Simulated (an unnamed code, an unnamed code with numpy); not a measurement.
```xyz
5
Lattice="-2.047 2.047 6.507 2.047 -2.047 6.507 2.047 2.047 -6.507" Properties=species:S:1:pos:R:3 pbc="T T T" subject="Carriers in Th2TeN2" method="DFT PBEsol, scalar-relativistic, plane waves, PAW" program="unnamed code and the unnamed code with numpy post-processing" settings_of_one_run="cutoff 420 eV, 10×10×10 k-mesh, Gaussian occupations, smearing width 0.02 eV" cost="6 runs, 58 s in all on 4 threads of Arm Neoverse V2, shared host (the runs of this entry)" notes="The program’s warnings: stress SCF threshold loose. At 300 K and 1e18 cm⁻³ the electrons give a Lorenz number of 3.26e-8 V²/K², against 1.86e-8 for one parabolic band: non-parabolic or further bands raise it, and so does an edge that the interpolation resolves poorly, so the value is rough. Semilocal functionals usually give gaps that are too small, and light masses that are too light along with them. Spin–orbit coupling is left out, which can shift and split bands of the heavier elements. The cell is held at the given size, where this functional leaves a pressure of -2.1 GPa; gaps, masses and elastic constants belong to that cell." gap="1.570 eV, direct" valence_band_maximum="Γ" conduction_band_minimum="Γ" electron_masses_m="0.416, 0.416, 0.736" hole_masses_along_100_from_the_top_branch_down_m="4.72, 0.13" hole_masses_along_001_from_the_top_branch_down_m="1.01, 1.01" seebeck_coefficient_at_300_k_n_type_1e19_cm_minus3_x_y_z="-333, -333, -269 µV/K" seebeck_coefficient_at_300_k_p_type_1e19_cm_minus3_x_y_z="365, 365, 352 µV/K"
Th    0.000    0.000    4.383
Th    0.000    0.000    8.631
Te    0.000    0.000    0.000
N     2.047    0.000    3.253
N     0.000    2.047    3.253
```

[Launcher and loader lines and one remark on files are left out of these logs.]

[Logs are printed without paths, hosts, clocks, repeated set-up lines and the standing remarks that a program may print on its own settings, such as how far it seeks lower states.]

[Hosts, paths, dates, database ids (printed as entryN), source tags and the programs' standing remarks are cut or masked in the printed files.]
